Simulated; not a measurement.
### Lattice dynamics of SiC (Moissanite 3C, F-43m)

It takes space group F-43m (No. 216, cubic). Conventional cell: a = 4.380 Å, b = 4.380 Å, c = 4.380 Å, α = 90.00°, β = 90.00°, γ = 90.00°. Nearest to Si lie 4 C at 1.90 Å. Nearest to C lie 4 Si at 1.90 Å. Farther neighbours are not listed.

```
Si C
1.0
     0.00000    2.18987    2.18987
     2.18987    0.00000    2.18987
     2.18987    2.18987    0.00000
Si C
1 1
Cartesian
  0.0000 0.0000 0.0000
  1.0949 1.0949 1.0949
```

| Item | Value |
| --- | --- |
| method | DFT PBE, scalar-relativistic, plane waves, PAW |
| program | unnamed code |
| settings of one run | cutoff 420 eV, 10×10×10 k-mesh, fixed occupations |
| cost | 3 runs, 18 s in all on 4 threads of Arm Neoverse N1, shared host (the runs of this entry) |
| notes | With the macroscopic field of the longitudinal modes the top of the zone-centre spectrum lies at 944 cm⁻¹, against 775 cm⁻¹ without it. These are harmonic frequencies at zero temperature: anharmonic shifts, linewidths and thermal expansion are left out. |
| space group after relaxation (within 0.01 Å) | F-43m |
| volume per atom | 10.5 Å³ |
| gap on the k-mesh | 1.37 eV |
| highest optical mode at the zone centre (no LO-TO term) | 775 cm⁻¹ |
| top of the zone-centre spectrum with the field | 944 cm⁻¹ |
| lowest optical zone-centre mode | 775 cm⁻¹ |
| mean high-frequency dielectric constant | 7.00 |
| mean static dielectric constant | 10.4 |
| largest Born charge (third of the trace) | 2.70 e |
| imaginary modes at Γ (the only wavevector solved) | none |

The structure is stable against zone-centre distortions, since no mode there is imaginary; other wavevectors were not solved, so zone-boundary instabilities are untested. Without the field, the optical modes at Γ form one degenerate level at 775 cm⁻¹.

[Logs are printed without paths, hosts, clocks, repeated set-up lines and the standing remarks that a program may print on its own settings, such as how far it seeks lower states.]

[Hosts, paths, dates, database ids (printed as entryN), source tags and the programs' standing remarks are cut or masked in the printed files.]
